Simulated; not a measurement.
# Sommerfeld coefficient and mass enhancement of LuAl₂ from the band density of states and the electron–phonon coupling

LuAl₂ is a cubic Laves phase whose 4f shell is full and lies well below the Fermi level. It therefore serves as the non-magnetic baseline when the heat capacity of its rare-earth relatives is split into an ordinary metallic part and a part due to 4f electrons. Two questions follow: what linear coefficient γ should its conduction electrons give, and how much heavier than band electrons does the measured heat capacity make them?

## Heat capacity of band electrons

We start from the internal energy of independent electrons in a band density of states N(ε), counted for both spins,

U = ∫ ε N(ε) f(ε) dε,

where f is the Fermi function and the chemical potential μ is fixed by the particle number. If N(ε) varies little over a few k_BT, the Sommerfeld expansion may be stopped at order (k_BT)². Keeping the particle number constant then shifts the chemical potential to

μ = E_F − (π²/6)(k_BT)² N′(E_F)/N(E_F).

When this is put into U, the terms with the slope N′ cancel, leaving

U = U₀ + (π²/6)(k_BT)² N(E_F).

The derivative with respect to T gives C = γT with

γ_band = (π²/3) k_B² N(E_F).

## The phonon enhancement

An electron near the Fermi level drags a lattice distortion with it. For energies ω, measured from E_F, that are small compared with the phonon energies, the real part of the self-energy is linear, Re Σ = −λω. We take λ as an average over the Fermi surface. A band level at ε, also measured from E_F, then moves to the solution of ω = ε − λω:

ω = ε/(1 + λ).

The levels lie closer together by the factor 1 + λ, and the heat capacity counts these closer levels:

γ = γ_band (1 + λ).

This holds only while k_BT is far below the phonon energies. On warming the enhancement fades, so it belongs to the low-temperature γ alone.

Turned round, the same relation defines the whole enhancement from all causes:

λ_exp = γ_exp/γ_band − 1.

## Numbers for LuAl₂

The density of states and λ are computed with a semilocal density functional; γ_exp is measured.

| quantity | symbol | value | unit | origin |
| --- | --- | --- | --- | --- |
| density of states at the Fermi level, one spin, per cell | N_↑ | 1.923 | states/eV | computed [1] |
| formula units per cell | Z | 2 | – | from the cell |
| electron-phonon coupling constant | λ | 0.3803 | – | computed [1] |
| measured Sommerfeld coefficient per mole of formula units (used only for the inverse question): electronic specific heat coefficient, per mol formula unit | γ_exp | 5.7 | mJ/(mol K²) | measured [2] |
| meshes of the full calculation: k mesh of the density; phonon wavevectors solved; fine mesh of the Fermi-surface sums (the scattering mesh) | meshes | 9×9×9; 3×3×3; 12×12×12 | – | computed [1] |
| size of the change of λ between the two finest scattering meshes | δλ | 2.9 | % | computed [1] |

[1] Computed: unnamed code, DFT PBEsol, scalar-relativistic, plane waves, PAW.

[2] Measured: "Strongly hybridized electronic structure of YbAl2: An angle-resolved photoemission study" (2012, arXiv:1210.7296); specific heat; literature value for the reference compound.

Constants: e = 1.6022×10⁻¹⁹ C; N_A = 6.0221×10²³ 1/mol; k_B = 1.3806×10⁻²³ J/K.

The density of states is given for one spin and for a cell of two formula units. Per formula unit and for both spins it is

N(E_F) = 2N↑/Z = 2 × 1.923/2 = 1.923 states/eV.

The factor for spin and the number of formula units happen to cancel.

Next comes the coefficient that one state per eV and formula unit would give. Dividing by e, the number of joules in one electronvolt, turns states per eV into states per joule; N_A converts to one mole, and 10³ converts J to mJ:

c = (π²/3) k_B² N_A/e

c = (π²/3) × (1.3806×10⁻²³)² × 6.0221×10²³/(1.6022×10⁻¹⁹) × 10³ = 2.357 mJ/(mol K²) per state/eV.

The units agree: (J/K)² times 1/J times 1/mol is J/(mol K²).

The band value is

γ_band = c N(E_F) = 2.357 × 1.923 = 4.533 mJ/(mol K²).

With the phonon enhancement it becomes

γ = γ_band (1 + λ) = 4.533 × (1 + 0.3803) = 6.257 mJ/(mol K²).

For the inverse question we use the measured coefficient:

λ_exp = 5.7/4.533 − 1 = 0.257.

Subtracting the computed phonon part leaves

λ_exp − λ = 0.257 − 0.3803 = −0.12.

## Against the measured heat capacity

| quantity | by hand | reference | unit | hand value less reference |
| --- | --- | --- | --- | --- |
| Sommerfeld coefficient with phonon enhancement | 6.257 | 5.7 (a) | mJ/(mol K²) | +0.56 (+9.8 %) |
| bare band value | 4.533 | 5.7 (a) | mJ/(mol K²) | −1.17 (−20 %) |

(a) Measured, as in [2].

The reference is a specific-heat value from the literature, quoted for LuAl₂ as the reference compound in a study of YbAl₂. The bare band value falls 20 % short of it, as it should if phonons make the electrons heavier. The computed enhancement then overshoots by 9.8 %, far more than the rounding of the reference. The measurement implies electrons about 1.26 times as heavy as the band electrons, while the computed coupling asks for about 1.38.

The negative remainder tells something about its cause. Electron–electron effects missing from the band value would normally add to the mass, and so would widen the gap. The likelier reading is that the computed N(E_F), the computed λ, or both are somewhat too high.

The change of λ between the two finest scattering meshes, 2.9 %, moves γ by less than 1 %. Although λ is not strictly converged in that mesh, a change of this size does not explain the miss. To remove the miss alone, λ would have to be about a third smaller. That is about ten times the change between the two finest meshes.

The density of states has more leverage. At fixed phonons and matrix elements λ is itself proportional to N, because it counts the states into which an electron can scatter. From γ ∝ N(1 + λ), a small relative change of N is then multiplied in γ by

1 + λ/(1 + λ) ≈ 1.3.

An N(E_F) too high by about 7 % would therefore account for the whole miss. An error of that size is plausible: the value at the Fermi level converges slowly with the k mesh, and the omitted spin–orbit coupling of the heavy lutetium atom can shift it by some per cent. The full calculation shows that N is steep here: a Fermi level off by only about 0.05 eV changes it by roughly 20 %. A small shift of the level could thus produce the miss, though this does not prove that it does.

The same sensitivity limits the inverse answer. Since 1 + λ_exp varies as 1/N, a 5 % error in N shifts λ_exp by about 0.06, a quarter of its value. For LuAl₂ the simple model thus gives γ to about 10 %, but the mass enhancement only as a moderate one, of roughly 0.2 to 0.4.

Wall times in the study that this comes from, which may hold more runs than are used here (PBEsol, LuAl2, 6 atoms, cutoff 420 eV), all on 1 × NVIDIA GB200 with 16 threads of Arm Neoverse V2, shared host:

| run | k-mesh | q-mesh | dense mesh | wall time |
| --- | --- | --- | --- | --- |
| cell relaxation | 6×6×6 | – | – | 2.5 s |
| DFPT phonons and electron-phonon coupling | 9×9×9 | 3×3×3 | 12×12×12 | 59 s |

[Starting structures of one or more of these runs were taken from the Materials Project.]
